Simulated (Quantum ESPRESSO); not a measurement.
# Magnetic state of LaCo2P2 from several starts, part 2 of 2

Wanted: the moments of LaCo2P2 and the energy of each order that was tried.

Quantum ESPRESSO 7.5; PBE; plane waves with GBRV 1.5 PBE potentials, no spin-orbit coupling.

So far, absolute magnetization (μB): step 2 (run 1 (ferro ++)) 1.13.

## (3) Run 2, typed as antiferro +−

Input file pw.in:

```
&CONTROL
  calculation = 'scf'
  prefix = 'pwscf'
  outdir = './tmp'
  pseudo_dir = './pseudo'
  disk_io = 'nowf'
  tprnfor = .true.
  tstress = .true.
/
&SYSTEM
  ibrav = 0
  celldm(1) = 8
  nat = 5
  ntyp = 4
  ecutwfc = 40
  ecutrho = 280
  nbnd = 37
  occupations = 'smearing'
  smearing = 'fd'
  degauss = 0.00734986
  nspin = 2
  starting_magnetization(1) = 0
  starting_magnetization(2) = 0.1176
  starting_magnetization(3) = -0.1176
  starting_magnetization(4) = 0
/
&ELECTRONS
  conv_thr = 1d-08
  electron_maxstep = 150
  mixing_beta = 0.3
/
ATOMIC_SPECIES
La    138.9055 la_pbe_v1.uspp.F.UPF
Co1    58.9332 co_pbe_v1.2.uspp.F.UPF
Co2    58.9332 co_pbe_v1.2.uspp.F.UPF
P      30.9738 p_pbe_v1.5.uspp.F.UPF
CELL_PARAMETERS alat
  -0.4488546757941    0.4488546757941    1.3008520395518
   0.4488546757941   -0.4488546757941    1.3008520395518
   0.4488546757941    0.4488546757941   -1.3008520395518
ATOMIC_POSITIONS crystal
La      0.0000000000    0.0000000000    0.0000000000
Co1     0.7500000000    0.2500000000    0.5000000000
Co2     0.2500000000    0.7500000000    0.5000000000
P       0.3503490900    0.3503490900    0.0000000000
P       0.6496509100    0.6496509100    0.0000000000
K_POINTS automatic
14 14 14 0 0 0
```

Run with:

```console
> OMP_NUM_THREADS=1 mpirun -n 4 pw.x -nk 4 -in pw.in > pw.out
```

Log:

```text
[banner, memory and clock lines left out]
Program PWSCF v.7.5 starts

     Message from routine setup:
     using ibrav=0 with symmetry is DISCOURAGED, use correct ibrav instead

     bravais-lattice index     =            0
     lattice parameter (alat)  =       8.0000  a.u.
     unit-cell volume          =     536.7467 (a.u.)^3
     number of atoms/cell      =            5
     number of atomic types    =            4
     number of electrons       =        55.00
     number of Kohn-Sham states=           37
     kinetic-energy cutoff     =      40.0000  Ry
     charge density cutoff     =     280.0000  Ry
     scf convergence threshold =      1.0E-08
     mixing beta               =       0.3000
     number of iterations used =            8  plain     mixing
     Exchange-correlation=  SLA  PW   PBX  PBC
                           (   1   4   3   4   0   0   0)

     celldm(1)=   8.000000  celldm(2)=   0.000000  celldm(3)=   0.000000
     celldm(4)=   0.000000  celldm(5)=   0.000000  celldm(6)=   0.000000

     crystal axes: (cart. coord. in units of alat)
               a(1) = (  -0.448855   0.448855   1.300852 )
               a(2) = (   0.448855  -0.448855   1.300852 )
               a(3) = (   0.448855   0.448855  -1.300852 )

     reciprocal axes: (cart. coord. in units 2 pi/alat)
               b(1) = ( -0.000000  1.113946  0.384363 )
               b(2) = (  1.113946 -0.000000  0.384363 )
               b(3) = (  1.113946  1.113946  0.000000 )

     PseudoPot. # 1 for La read from file:
     la_pbe_v1.uspp.F.UPF
     Pseudo is Ultrasoft + core correction, Zval = 11.0

     PseudoPot. # 2 for Co read from file:
     co_pbe_v1.2.uspp.F.UPF
     Pseudo is Ultrasoft + core correction, Zval = 17.0

     PseudoPot. # 3 for Co read from file:
     co_pbe_v1.2.uspp.F.UPF
     Pseudo is Ultrasoft + core correction, Zval = 17.0

     PseudoPot. # 4 for P  read from file:
     p_pbe_v1.5.uspp.F.UPF
     Pseudo is Ultrasoft + core correction, Zval =  5.0

     atomic species   valence    mass     pseudopotential
     La               11.00   138.90550     La( 1.00)
     Co1              17.00    58.93320     Co( 1.00)
     Co2              17.00    58.93320     Co( 1.00)
     P                 5.00    30.97380     P ( 1.00)

     Starting magnetic structure
     atomic species   magnetization
     La              0.000
     Co1             0.118
     Co2            -0.118
     P               0.000

      8 Sym. Ops. (no inversion) found

   Cartesian axes

     site n.     atom                  positions (alat units)
         1        La     tau(   1) = (   0.0000000   0.0000000   0.0000000  )
         2        Co1    tau(   2) = (   0.0000000   0.4488547   0.6504260  )
         3        Co2    tau(   3) = (   0.4488547   0.0000000   0.6504260  )
         4        P      tau(   4) = (  -0.0000000   0.0000000   0.9115047  )
         5        P      tau(   5) = (  -0.0000000  -0.0000000   1.6901994  )

     number of k points=   244  Fermi-Dirac smearing, width (Ry)=  0.0073

     Number of k-points >= 100: set verbosity='high' to print them.

     Dense  grid:    42319 G-vectors     FFT dimensions: (  64,  64,  64)

     Smooth grid:    18365 G-vectors     FFT dimensions: (  48,  48,  48)

     Check: negative core charge=   -0.000019
     Generating pointlists ...
     new r_m :   0.3072 (alat units)  2.4574 (a.u.) for type    1
     new r_m :   0.2142 (alat units)  1.7136 (a.u.) for type    2
     new r_m :   0.2142 (alat units)  1.7136 (a.u.) for type    3
     new r_m :   0.2142 (alat units)  1.7136 (a.u.) for type    4

     Initial potential from superposition of free atoms

     starting charge      52.9676, renormalised to      55.0000

     negative rho (up, down):  3.651E-02 3.651E-02
     Starting wfcs are   54 randomized atomic wfcs

     Self-consistent Calculation

     iteration #  1     ecut=    40.00 Ry     beta= 0.30
     Davidson diagonalization with overlap
     ethr =  1.00E-02,  avg # of iterations =  3.3

     negative rho (up, down):  9.101E-03 9.099E-03

     total energy              =    -717.81443631 Ry
     estimated scf accuracy    <      32.40711875 Ry

     total magnetization       =     0.00 Bohr mag/cell
     absolute magnetization    =     2.62 Bohr mag/cell

     iteration #  2     ecut=    40.00 Ry     beta= 0.30
     Davidson diagonalization with overlap
     ethr =  1.00E-02,  avg # of iterations =  4.7

     negative rho (up, down):  1.129E-02 1.129E-02

     total energy              =    -730.28448913 Ry
     estimated scf accuracy    <      42.94388819 Ry

     total magnetization       =     0.00 Bohr mag/cell
     absolute magnetization    =     0.20 Bohr mag/cell

     [... further iterations left out ...]

     iteration # 29     ecut=    40.00 Ry     beta= 0.30
     Davidson diagonalization with overlap
     ethr =  6.55E-11,  avg # of iterations =  3.5

     negative rho (up, down):  2.315E-02 2.315E-02

     total energy              =    -730.94488982 Ry
     estimated scf accuracy    <       0.00000011 Ry

     total magnetization       =     0.00 Bohr mag/cell
     absolute magnetization    =     0.00 Bohr mag/cell

     iteration # 30     ecut=    40.00 Ry     beta= 0.30
     Davidson diagonalization with overlap
     ethr =  6.55E-11,  avg # of iterations =  2.4

     negative rho (up, down):  2.315E-02 2.315E-02

     Magnetic moment per site  (integrated on atomic sphere of radius R)
     atom   1 (R=0.307)  charge=  8.3878  magn= -0.0000
     atom   2 (R=0.214)  charge= 15.0480  magn= -0.0001
     atom   3 (R=0.214)  charge= 15.0480  magn=  0.0001
     atom   4 (R=0.214)  charge=  2.4864  magn= -0.0000
     atom   5 (R=0.214)  charge=  2.4864  magn= -0.0000

     End of self-consistent calculation

     Number of k-points >= 100: set verbosity='high' to print the bands.

     the Fermi energy is    14.4524 ev

!    total energy              =    -730.94488984 Ry
     estimated scf accuracy    <          8.5E-10 Ry
     smearing contrib. (-TS)   =      -0.01252435 Ry
     internal energy E=F+TS    =    -730.93236549 Ry

     The total energy is F=E-TS. E is the sum of the following terms:
     one-electron contribution =    -530.20353967 Ry
     hartree contribution      =     295.45010754 Ry
     xc contribution           =    -126.89683381 Ry
     ewald contribution        =    -369.28209956 Ry

     total magnetization       =    -0.00 Bohr mag/cell
     absolute magnetization    =     0.00 Bohr mag/cell

     convergence has been achieved in  30 iterations

     negative rho (up, down):  2.315E-02 2.315E-02

     Forces acting on atoms (cartesian axes, Ry/au):

     atom    1 type  1   force =     0.00000000   -0.00000000    0.00000000
     atom    2 type  2   force =     0.00000000    0.00000000    0.00000000
     atom    3 type  3   force =    -0.00000000    0.00000000    0.00000000
     atom    4 type  4   force =    -0.00000000   -0.00000000    0.02306845
     atom    5 type  4   force =    -0.00000000    0.00000000   -0.02306845

     Total force =     0.032624     Total SCF correction =     0.000019

     Computing stress (Cartesian axis) and pressure

     negative rho (up, down):  2.315E-02 2.315E-02
          total   stress  (Ry/bohr**3)                   (kbar)     P=       15.53
   0.00004611   0.00000000  -0.00000000            6.78        0.00       -0.00
   0.00000000   0.00004611  -0.00000000            0.00        6.78       -0.00
  -0.00000000  -0.00000000   0.00022447           -0.00       -0.00       33.02
```

It took 16 min on 4 MPI ranks of Arm Neoverse V2, shared host; peak memory 1.5 GiB.

Spin moment in the atom's sphere by atom:

| atom | spin moment in the atom's sphere (μB) |
| --- | --- |
| La1 | 0.0000 |
| Co2 | -0.0001 |
| Co3 | 0.0001 |
| P4 | 0.0000 |
| P5 | 0.0000 |

Read from the output:

| Property | Result |
| --- | --- |
| smearing term TS | 0.1704 eV |
| pressure | 1.553 GPa |
| magnetization | 0 μB |
| absolute magnetization | 0 μB |
| final state | non-magnetic |

Valence density in the ac plane of the conventional cell at fractional y = 0.000, with atoms of La and Co and P within 0.2 Å of it. It is the smooth field of the valence electrons, not physical close to the nuclei.

Ten steps, logarithmic in the rise over the least value, from '0' (0 e/Å³) to '9' (36 e/Å³), each cell a mean:
```
23432222223343
33322222222333
22222222222222
22222222222222
22222456532222
22223699853222
22223689743222
22332334332332
32322222222323
22222222222222
22222222222222
22222211222222
22222222222222
22222222222222
22222222222222
32332222222323
22333456533332
22223699853222
22223689742222
22222334322222
22222222222222
32222222222223
44332222222344
03432222223431
```
Columns run along a (3.8 Å), rows up along c (11.0 Å), edges of the conventional cell, whose origin can differ from the input's. Atoms in or near the plane, at fractional coordinates: La at (0.00, 0.00), Co at (0.50, 0.75), Co at (0.50, 0.25), P at (0.00, 0.35), P at (0.00, 0.65).

## (4) Run 3 (antiferro q=(1/2,1/2,1/2) +−+−)

The cell is doubled to 10 atoms to hold this order. The wavevector q is in fractions of the reciprocal vectors of the crystal's primitive cell, as the cells of these inputs are built from it; moments change sign between cells as cos(2π q·R).

Input file pw.in:

```
&CONTROL
  calculation = 'scf'
  prefix = 'pwscf'
  outdir = './tmp'
  pseudo_dir = './pseudo'
  disk_io = 'nowf'
  tprnfor = .true.
  tstress = .true.
/
&SYSTEM
  ibrav = 0
  celldm(1) = 8
  nat = 10
  ntyp = 4
  ecutwfc = 40
  ecutrho = 280
  nbnd = 70
  occupations = 'smearing'
  smearing = 'fd'
  degauss = 0.00734986
  nspin = 2
  starting_magnetization(1) = 0
  starting_magnetization(2) = 0.1176
  starting_magnetization(3) = -0.1176
  starting_magnetization(4) = 0
/
&ELECTRONS
  conv_thr = 2d-08
  electron_maxstep = 150
  mixing_beta = 0.3
/
ATOMIC_SPECIES
La    138.9055 la_pbe_v1.uspp.F.UPF
Co1    58.9332 co_pbe_v1.2.uspp.F.UPF
Co2    58.9332 co_pbe_v1.2.uspp.F.UPF
P      30.9738 p_pbe_v1.5.uspp.F.UPF
CELL_PARAMETERS alat
  -0.8977093515882    0.8977093515882    2.6017040791036
   0.0000000000000    0.0000000000000    2.6017040791036
   0.0000000000000    0.8977093515882    0.0000000000000
ATOMIC_POSITIONS crystal
La      0.0000000000    0.0000000000    0.0000000000
La      0.5000000000    0.0000000000    0.0000000000
Co1     0.0000000000    0.2500000000    0.5000000000
Co2     0.5000000000    0.2500000000    0.5000000000
Co1     0.5000000000    0.7500000000    0.5000000000
Co2     0.0000000000    0.7500000000    0.5000000000
P       0.0000000000    0.3503490900    0.0000000000
P       0.5000000000    0.3503490900    0.0000000000
P       0.0000000000    0.6496509100    0.0000000000
P       0.5000000000    0.6496509100    0.0000000000
K_POINTS automatic
7 14 14 0 0 0
```

Log:

```text
     [... lines left out ...]
Program PWSCF v.7.5 starts
     [... lines left out ...]
     number of atoms/cell      =           10
     [... lines left out ...]
     number of electrons       =       110.00
     number of Kohn-Sham states=           70
     kinetic-energy cutoff     =      40.0000  Ry
     charge density cutoff     =     280.0000  Ry
     scf convergence threshold =      2.0E-08
     [... lines left out ...]
     16 Sym. Ops., with inversion, found ( 8 have fractional translation)
     [... lines left out ...]
     number of k points=   144  Fermi-Dirac smearing, width (Ry)=  0.0073
     [... lines left out ...]
     iteration # 22     ecut=    40.00 Ry     beta= 0.30
     [... lines left out ...]
     Magnetic moment per site  (integrated on atomic sphere of radius R)
     atom   1 (R=0.307)  charge=  8.3870  magn= -0.0000
     atom   2 (R=0.307)  charge=  8.3870  magn= -0.0000
     atom   3 (R=0.214)  charge= 15.0457  magn=  0.4807
     atom   4 (R=0.214)  charge= 15.0457  magn= -0.4803
     atom   5 (R=0.214)  charge= 15.0457  magn=  0.4807
     atom   6 (R=0.214)  charge= 15.0457  magn= -0.4803
     atom   7 (R=0.214)  charge=  2.4874  magn=  0.0012
     atom   8 (R=0.214)  charge=  2.4874  magn= -0.0013
     atom   9 (R=0.214)  charge=  2.4874  magn= -0.0013
     atom  10 (R=0.214)  charge=  2.4874  magn=  0.0012
     [... lines left out ...]
     the Fermi energy is    14.4296 ev
!    total energy              =   -1461.89315832 Ry
     estimated scf accuracy    <       0.00000001 Ry
     smearing contrib. (-TS)   =      -0.01788149 Ry
     [... lines left out ...]
     total magnetization       =     0.00 Bohr mag/cell
     absolute magnetization    =     2.16 Bohr mag/cell
     convergence has been achieved in  22 iterations
     [... lines left out ...]
     Total force =     0.043364     Total SCF correction =     0.000145
     [... lines left out ...]
          total   stress  (Ry/bohr**3)                   (kbar)     P=       19.64
     [... lines left out ...]
```

Run time: 37 min. Hardware: 4 MPI ranks; peak memory 2.9 GiB.

Spin moment in the atom's sphere by atom:

| atom | spin moment in the atom's sphere (μB) |
| --- | --- |
| La1 | 0.000 |
| La2 | 0.000 |
| Co3 | 0.481 |
| Co4 | -0.480 |
| Co5 | 0.481 |
| Co6 | -0.480 |
| P7 | 0.001 |
| P8 | -0.001 |
| P9 | -0.001 |
| P10 | 0.001 |

This step gave:

- smearing term TS: 0.2433 eV
- pressure: 1.964 GPa
- magnetization: 0 μB
- absolute magnetization: 2.157 μB
- final state: antiferromagnetic

## (5) Run 4, typed as no spin polarisation

Input file pw.in:

```
&CONTROL
  calculation = 'scf'
  prefix = 'pwscf'
  outdir = './tmp'
  pseudo_dir = './pseudo'
  disk_io = 'nowf'
  tprnfor = .true.
  tstress = .true.
/
&SYSTEM
  ibrav = 0
  celldm(1) = 8
  nat = 5
  ntyp = 3
  ecutwfc = 40
  ecutrho = 280
  nbnd = 37
  occupations = 'smearing'
  smearing = 'fd'
  degauss = 0.00734986
/
&ELECTRONS
  conv_thr = 1d-08
  electron_maxstep = 150
  mixing_beta = 0.3
/
ATOMIC_SPECIES
La    138.9055 la_pbe_v1.uspp.F.UPF
Co     58.9332 co_pbe_v1.2.uspp.F.UPF
P      30.9738 p_pbe_v1.5.uspp.F.UPF
CELL_PARAMETERS alat
  -0.4488546757941    0.4488546757941    1.3008520395518
   0.4488546757941   -0.4488546757941    1.3008520395518
   0.4488546757941    0.4488546757941   -1.3008520395518
ATOMIC_POSITIONS crystal
La      0.0000000000    0.0000000000    0.0000000000
Co      0.7500000000    0.2500000000    0.5000000000
Co      0.2500000000    0.7500000000    0.5000000000
P       0.3503490900    0.3503490900    0.0000000000
P       0.6496509100    0.6496509100    0.0000000000
K_POINTS automatic
14 14 14 0 0 0
```

Log:

```text
     [... lines left out ...]
Program PWSCF v.7.5 starts
     [... lines left out ...]
     number of atoms/cell      =            5
     [... lines left out ...]
     number of electrons       =        55.00
     number of Kohn-Sham states=           37
     kinetic-energy cutoff     =      40.0000  Ry
     charge density cutoff     =     280.0000  Ry
     scf convergence threshold =      1.0E-08
     [... lines left out ...]
     16 Sym. Ops., with inversion, found
     [... lines left out ...]
     number of k points=   244  Fermi-Dirac smearing, width (Ry)=  0.0073
     [... lines left out ...]
     iteration # 21     ecut=    40.00 Ry     beta= 0.30
     [... lines left out ...]
     the Fermi energy is    14.4524 ev
!    total energy              =    -730.94489712 Ry
     estimated scf accuracy    <          4.0E-10 Ry
     smearing contrib. (-TS)   =      -0.01252436 Ry
     [... lines left out ...]
     convergence has been achieved in  21 iterations
     [... lines left out ...]
     Total force =     0.032622     Total SCF correction =     0.000020
     [... lines left out ...]
          total   stress  (Ry/bohr**3)                   (kbar)     P=       15.63
     [... lines left out ...]
```

Wall time 5.7 min (4 MPI ranks); peak memory 1.1 GiB.

This step gave:

```yaml
smearing_term_ts: 0.1704 eV
pressure: 1.563 GPa
final_state: non-magnetic (no spin polarisation)
```

## (6) Energies of the orders

An order is kept where moments of 0.15 μB or more survive with the typed signs; meshes match where a doubled cell samples the same k points as the first cell.

Orders:

| start | final state | typed order kept | energy over the lowest (meV a seeded atom) | largest site moment (μB) | net moment (μB a cell of the first run) | mesh matched | CPU time (s) |
| --- | --- | --- | --- | --- | --- | --- | --- |
| ferro ++ | ferromagnetic | yes | 0 | 0.4896 | 1.013 | yes | 3014 |
| antiferro +- | non-magnetic | no | 12.23 | 0 | 0 | yes | 3886 |
| antiferro q=(1/2,1/2,1/2) +-+- | antiferromagnetic | yes | 0.7334 | 0.4807 | 0 | yes | 8787 |
| no spin polarisation | non-magnetic | - | 12.18 | 0 | 0 | yes | 1372 |

## (7) Outcome

```json
{
 "lowest state found": "ferromagnetic (from ferro ++)",
 "largest site moment": "0.490 μB",
 "next state with moments": "antiferromagnetic, 0.733 meV a seeded atom higher",
 "state without moments": "12.2 meV a seeded atom higher"
}
```

What this shows: The two lowest states lie so close that the mesh, the smearing, the functional or spin–orbit coupling could swap them. At this level spin polarisation gains little. 1 start lost its moments. This is the lowest of 4 collinear or spinless starts, no proof of the ground state. A computed site moment is spin alone and hangs on the region that is counted: the program's spheres do not touch and miss the tail of the moment. Measured moments hold any orbital part as well, and belong to the order of the sample, which need not be the order of this run. Energies are free energies at an electronic temperature of 1160 K, which lowers moments and differences where the moments are itinerant.

Computed beside measured:

| quantity | measured | in the sphere |
| --- | --- | --- |
| moment (Co) (μB) | 0.44 | 0.49 (+11.3 %) |

Measured values from arxiv:2107.02560 (2021).

How well it matches: The moment is off by +11.3 %. No cell relaxation is part of this session.

[Logs and program files are shortened in this print: banners, set-up blocks, solver, clock and traceback lines can be left out without a mark of their own.]

[Logs are printed without paths, hosts, clocks, repeated set-up lines and the standing remarks that a program may print on its own settings, such as how far it seeks lower states.]

[Hosts, paths, dates, database ids (printed as entryN), source tags and the programs' standing remarks are cut or masked in the printed files.]

[Where a cell is said to come from a database of computed structures, the database is the Materials Project.]
